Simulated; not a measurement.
# V_La in LiLaO2 (P2_1/c), charge 0, part 2 of 2

One charge state (0) of a vacancy in LiLaO2 (P2_1/c), run in a cell of 64 host atoms with 1 La taken out.

Plane-wave PAW DFT, PBEsol; relaxation and single points of a defect supercell.

So far: The structure; Relaxing the atoms, PBEsol.

## 2. Relaxing the atoms, PBEsol (continued)

Level of this step: plane-wave PAW DFT, PBEsol; relaxation of all atoms of a defect supercell.

The steps of the relaxation:

```
step  energy less that of the first step (eV)  largest force component (eV/Å)
   1                                   0.0000                          1.2908
   2                                  -1.3340                          1.1306
   3                                  -2.0020                          0.3169
   4                                  -2.2067                          0.1998
   5                                  -2.2773                          0.1895
   6                                  -2.3228                          0.2063
   7                                  -2.3710                          0.1205
   8                                  -2.3802                          0.0711
   9                                  -2.3873                          0.0618
  10                                  -2.3920                          0.0473
  11                                  -2.3948                          0.1056
  12                                  -2.3996                          0.0406
  13                                  -2.4049                          0.0759
  14                                  -2.4040                          0.0800
  15                                  -2.4077                          0.0144
```

Relaxation step 14 was tried and not accepted.

The atoms that moved most (Å, from the sites as typed, ahead of the random displacement, the mean shift of all atoms taken out):

```
atom      dx      dy      dz  length
 Li7   0.352  -0.980   0.008   1.041
Li12  -0.140  -0.083  -0.642   0.662
 Li5  -0.181   0.022  -0.492   0.524
 Li4   0.123   0.071   0.455   0.476
 O48  -0.098   0.038  -0.364   0.378
 Li1   0.281  -0.070  -0.198   0.351
 O33   0.255  -0.155  -0.056   0.304
 O62  -0.111   0.181   0.129   0.249
```

The largest force component ends at 0.0144 eV/Å, within the tolerance of 0.02 eV/Å. The energy fell by 2.41 eV, counted from the randomly displaced start.

Neighbours of the ideal centre at the end:

```
atom  distance (Å)
 Li7         1.720
 O56         2.615
 O60         2.615
 O45         2.655
 Li1         2.655
 O39         2.681
 O40         2.683
 O33         2.774
 O48         2.821
```

## 3. Single point

Defect states can disperse in a cell of this size, so the energy is taken again at a 2×2×2 shifted mesh, on the relaxed structure. This run also reports how far each state near the gap is spread, and the spin density at the nuclei.

The sampling is now a 2×2×2 shifted mesh.

Contents of q0_M1.point/input.yaml:

```yaml
crystal:
  checkpoint: "../q0_M1.relax.run"
  host: checkpoint
basis:
  ecutwfc: 420
  xc_grid: 2
hamiltonian:
  xc: pbesol
kpoints:
  mp_grid: { grid: [2, 2, 2], shift: [0.5, 0.5, 0.5] }
magnetization:
  spin_polarized: true
  initial_magnetization: 1
  spin_locking: { lock_magnetization: hard }
scf:
  occupations: { method: fermi_dirac, width: 0.01 }
  max_iter: 80
output:
  forces: true
  eigenvalues: true
  charged_corrections:
    epsilon: [4.5, 4.58, 4.51]
    static_epsilon: [[20.94, 0.0, 1.74], [0.0, 19.87, 0.0], [1.74, 0.0, 23.55]]
    defect_position: [0.313469, 0.497877, 0.614032]
  eigenstates: { localisation: true }
  populations: true
  efg: {}
checkpoint:
  read: "../q0_M1.relax.run"
  write: "../q0_M1.point.run"
  compress: false
  write_wavefunctions: false
  write_every: 100000
```

Launch:

```console
> dft run input.yaml --threads 4 --pin off --max-ram 14131MiB --backend cpu --events-out ev --progress --plain --runs-dir out
```

Numbers of over 12 decimals in the logs are rounded to 6 here.

Output:

```text
[...]
crystal.checkpoint: the structure is that of <dir>, a `relax` run, at its step 15: its result, under pbesol at a charge of 0 e; 63 atoms read, 0 with a starting moment; crystal.structure_sha256 for this input is
La: projections on atomic orbitals take those of the free atom [Kr 4d10] 4f0 5s2 5p6 5d1 6s2, of charge +0.00 (hamiltonian.pseudopotentials.projection_atoms); the dataset's partial waves leave at most 1.9e-5 of an orbital's norm unspanned inside its sphere
La: output.efg is read without spin–orbit coupling, which moves field gradients at and beside such atoms by some per cent and up to a factor of two; PAW files take it under magnetization.noncollinear and magnetization.spin_orbit
[...]
Crystal: 63 atoms, lattice volume = 819.245 Å³
Basis set: ecut = 420 eV, 16015 PW (Γ), exchange–correlation on 150×128×150 points (8 copies of the dense FFT grid, shifted against one another)
Bands: 266, of which v1, the nominal top of the filled ones, is band 203 counted from 1 (202 counted from 0)
Symmetry: 1 space group operations
[...]
k-points: 4 of 8 (time reversal used)
[...]
Stability of the state it starts from, as read at its close in the collinear treatment: not read negative (Ritz values of 1 − χ₀K, real part plus size of imaginary part, from 0.93 to 0.96, by its mixing steps under no symmetry); [...]
Starting moments: Σ|m| = 1 μB on 63 of 63 sites; this step starts from the density that it was given
[...]
iter 1 solved again at ethr=1.30e-5 eV; its pass at ethr=3.10e-3 eV (dr2=5.25e-2 eV) is discarded
SCF iter   1: F=—  HF=-113703.834342 eV  |F-HF|=—  |Δ(HF+E_count)|=         —  Δρ=1.73e-3 (↑1.52e-3 ↓1.73e-3)  dr2=5.19e-2  dr2_m=7.73e-3  M=1.000 μB ∫|m|=2.234 μB  β_m=0.30  ethr=1.30e-5  ⟨swp⟩=11.1  Hψ=14282  notcnv=0  defer=13
[...]
spin=Collinear: Kerker preconditioning applied to the charge; magnetization (m = ρ↑ − ρ↓) channel mixes plain (no charge-response kernel on spin).
SCF iter   2: F=—  HF=-113703.830718 eV  |F-HF|=—  |Δ(HF+E_count)|=   3.62e-3  Δρ=1.04e-3 (↑9.24e-4 ↓1.04e-3)  dr2=9.44e-3  dr2_m=3.82e-3  M=1.000 μB ∫|m|=2.232 μB  β_m=0.40  ethr=1.28e-5  ⟨swp⟩=3.6  Hψ=2605  notcnv=0  defer=9
[...]
SCF iter  18: F=-113703.830831 eV  HF=-113703.830831 eV  |F-HF|=3.17e-9  |Δ(HF+E_count)|=  9.60e-10  Δρ=5.24e-7 (↑3.14e-7 ↓5.24e-7)  dr2=7.72e-9  dr2_m=5.93e-10  M=1.000 μB ∫|m|=2.176 μB  ethr=6.58e-12  ⟨swp⟩=3.0  Hψ=3750  notcnv=0
SCF 1 converged in 18 iterations: F = -113703.830831 eV  dr2 = 7.72e-9
[...]
SCF converged after 18 iterations
[...]
Magnetization: 1.0000 μB (203.0000 up, 202.0000 down)
Absolute magnetization: 2.1881 μB (∫|ρ↑−ρ↓|, with the PAW one-centre terms)
[...]
Per-site moments (μB) at R_I (Å): [(-8.484438359524937e-5, 0.749066), (-0.000322695, 0.794472), (-0.000298879, 0.776556), [... 60 left out ...]
Free energy (F): -113703.830831 eV
[...]
Internal energy: -113703.823629 eV  (E = F + TS)
E sigma→0 (E₀):  -113703.827230 eV
Entropy (-TS):   -0.007202 eV (-0.114 meV/atom)
Fermi energy:    7.860391 (↑ 7.845970, ↓ 7.861180) eV
[...]
--- Forces (eV/Å), atoms counted from 1 ---
  atom   1  Li     0.01521400     0.00206433     0.01652349
  atom   2  Li    -0.00495508    -0.00665656    -0.01029276
  [... 4 atoms left out ...]
  atom   7  Li     0.00228515     0.01536857    -0.00850555
  [... 25 atoms left out ...]
  atom  33  O     -0.02813035     0.03517768     0.04035054
  [... 5 atoms left out ...]
  atom  39  O     -0.02329126    -0.02503449    -0.03378630
  atom  40  O     -0.02897535     0.02766485     0.01671597
  [... 4 atoms left out ...]
  atom  45  O     -0.04307390     0.02400624    -0.00654563
  [... 2 atoms left out ...]
  atom  48  O     -0.02111166     0.03166135     0.00242167
  [... 7 atoms left out ...]
  atom  56  O      0.01810403    -0.02733865    -0.00694855
  [... 3 atoms left out ...]
  atom  60  O      0.01924205     0.01073271    -0.06887048
  [... 3 atoms left out ...]
  max |Σ_I F_I| component: 2.88e-5 eV/Å
--- PAW observables at the nuclei: V_zz in 10²¹ V/m², potentials from the cell's mean, atoms counted from 1 ---
  atom   1  Li V_zz =    -0.318114   η = 0.5611   by run symmetry: allowed
            electrostatic potential = -173.767581 V   contact ρ = 93.182483 e/Å³   contact ρ_s (e/Å³): all electrons -0.004941, valence -0.004800
  atom   2  Li V_zz =    -0.183052   η = 0.3823   by run symmetry: allowed
[...]
atom   7  Li V_zz =    +0.341497   η = 0.7428   by run symmetry: allowed
[...]
atom  33  O  V_zz =    +3.088878   η = 0.5150   by run symmetry: allowed
[...]
atom  39  O  V_zz =    -1.096134   η = 0.5792   by run symmetry: allowed
[...]
atom  40  O  V_zz =    +2.088398   η = 0.7305   by run symmetry: allowed
[...]
atom  45  O  V_zz =    +5.039654   η = 0.1080   by run symmetry: allowed
[...]
atom  48  O  V_zz =    +1.668447   η = 0.4271   by run symmetry: allowed
[...]
atom  56  O  V_zz =    -1.801287   η = 0.3655   by run symmetry: allowed
[...]
atom  60  O  V_zz =    +2.432019   η = 0.7120   by run symmetry: allowed
[...]
--- Band table (eV; the first three rows and the last of 8) ---
[...]
[... further k-points left out ...]
--- Löwdin populations: 63 sites ---
  site symbol       q [e]    m [muB]
     0     Li      2.2549    -0.0014
     1     Li      2.2502    -0.0005
  [... 4 atoms left out ...]
     6     Li      2.2342    -0.0003
  [... 25 atoms left out ...]
    32      O      6.6702    -0.0959
  [... 5 atoms left out ...]
    38      O      6.6825     0.0622
    39      O      6.6586    -0.0559
  [... 4 atoms left out ...]
    44      O      6.6490     0.2247
  [... 2 atoms left out ...]
    47      O      6.7987     0.0303
  [... 7 atoms left out ...]
    55      O      6.8323     0.0312
  [... 3 atoms left out ...]
    59      O      6.7085     0.1830
  [... 3 atoms left out ...]
  spilling = 0.004445 (of n_electrons = 405.000000)
```

It took 3.6 min on 4 threads of Arm Neoverse V1, shared host; peak memory 4.7 GiB.

Reading the cycles: dr2 is the Hartree energy of the density residual (eV), the measure of convergence; HF is the Harris–Foulkes estimate of the energy, which meets the free energy F at convergence.

Under PBEsol at a 2×2×2 shifted mesh the largest force component on this structure is 0.09 eV/Å.

States next to the filling edge at the first k-point, on the run's own zero (eigenstates.tsv). The participation number counts the atoms that a state is spread over, of 63; bands count from 0.

```
spin  band  energy (eV)  occupation  participation  largest share on  share
down   196        7.656        1.00           29.9               O49   0.07
down   197        7.676        1.00           25.6               O38   0.09
down   198        7.722        1.00           25.1               O48   0.11
down   199        7.769        1.00           30.2               O62   0.09
down   200        7.789        1.00           26.7               O60   0.12
down   201        7.827        0.97           25.4               O60   0.10
down   202        7.904        0.01           24.5               O45   0.13
down   203        7.955        0.00           21.6               O60   0.11
down   204       12.116        0.00           33.9              La17   0.08
down   205       12.171        0.00           34.7              La19   0.06
down   206       12.226        0.00           32.5              La26   0.07
  up   197        7.623        1.00           31.8               O34   0.06
  up   198        7.684        1.00           29.6               O60   0.06
  up   199        7.720        1.00           29.8               O49   0.07
  up   200        7.731        1.00           28.7               O33   0.07
  up   201        7.736        1.00           26.0               O62   0.10
  up   202        7.796        0.99           32.2               O41   0.06
  up   203        7.934        0.00           14.9               O61   0.16
  up   204       12.113        0.00           33.8              La17   0.07
  up   205       12.170        0.00           34.8              La19   0.06
  up   206       12.224        0.00           32.5              La26   0.07
  up   207       12.280        0.00           29.4              La30   0.08
```

Valence electrons by atom (Löwdin), nearest atoms first, with the excess over far atoms of the same element, which can also hold differences between inequivalent host sites (the log counts sites from 0):

```
atom  distance from the centre (Å)  electrons  excess
 Li7                          1.72      2.234  -0.025
 O56                          2.61      6.832   0.172
 O60                          2.61      6.708   0.048
 O45                          2.66      6.649  -0.011
 Li1                          2.66      2.255  -0.005
 O39                          2.68      6.683   0.022
 O40                          2.68      6.659  -0.002
 O33                          2.77      6.670   0.010
```

The largest moments in the atoms' spheres: O45 0.19, O60 0.15, O61 -0.14, O50 0.11, O43 0.10, O33 -0.08 μB.

Isotropic hyperfine couplings from the contact spin densities (Fermi contact term with core polarisation, no dipolar part), the largest:

```
atom  isotope  distance from the centre (Å)  contact spin density (e/Å³)  A (MHz)
La26    139La                          3.85                       -0.217    -20.5
La28    139La                          4.89                        0.108     10.2
La18    139La                          6.13                       0.0881      8.3
La24    139La                          3.78                      -0.0812     -7.7
La23    139La                          3.86                       0.0754      7.1
 O45      17O                          2.66                       0.0721     -6.5
La31    139La                          4.90                      -0.0630     -5.9
 O61      17O                          4.80                      -0.0630      5.7
La21    139La                          3.81                       0.0592      5.6
La29    139La                          3.52                      -0.0581     -5.5
```

From the caveats of place-levels on the PBEsol run of this state at a 2×2×2 shifted mesh, each cut to its opening words:

- charge 0 (1 μB): its displacements don't fall off away from the defect: farther atoms stand 0.051 Å off the host's places
- charge 0 (1 μB): its moments are held at its close (magnetization.spin_locking), by a field of 0.008 eV a Bohr magneton, and its energy and levels are of the state that this [...]

## 4. Outcome

```
charge                                                                 : 0
total moment                                                           : 1.00 μB, locked in the input
energy gained in the first finished relaxation of this state as set up : 2.41 eV, from the randomly displaced start
largest displacement from the ideal sites                              : 1.04 Å
atoms nearest to the centre                                            : Li 1.72, O 2.61, O 2.61, O 2.66, Li 2.66, O 2.68, O 2.68 Å
states at the filling edge                                             : filled in part
largest moment in an atom's sphere                                     : 0.19 μB on O45
```

With three holes on this vacancy, spin 3/2 (3 μB) is the likely ground state, so this state at a lower moment may be an excited one. place-levels (PBEsol) holds charge 0 at 3 μB (lowest) and 1 μB (0.01 eV over the lowest), and puts (+1/0) at 0.00 eV (with band filling) and (0/−1) at 0.00 eV (with band filling) above the valence top, with a gap of 3.74 eV. At charge 0 the cell relaxes by 2.41 eV from its start (a figure that depends in part on that start) in its first finished relaxation; after the last one (PBEsol) atoms stand up to 1.04 Å from the ideal sites. The energy fell by 2.408 eV from the randomly displaced start; against the sites as typed, Li7 ends farthest off, by 1.04 Å, once the mean shift is taken out. Under PBEsol at a 2×2×2 shifted mesh, some levels at the filling edge are filled in part, under a smearing of 0.01 eV. What this leaves open: PBEsol makes the gap too small and tends to spread out bound carriers; spin–orbit coupling, which can matter with heavy atoms, is left out.

[Logs are printed without paths, hosts, clocks, repeated set-up lines and the standing remarks that a program may print on its own settings, such as how far it seeks lower states.]

[Hosts, paths, dates, database ids (printed as entryN), source tags and the programs' standing remarks are cut or masked in the printed files.]

[A defect's name tells the site on which it was built; relaxed atoms can leave that site.]

[For some hosts the program warned that the k-mesh of the response run may be too coarse for force constants and the static dielectric constant; such warnings are not shown here.]
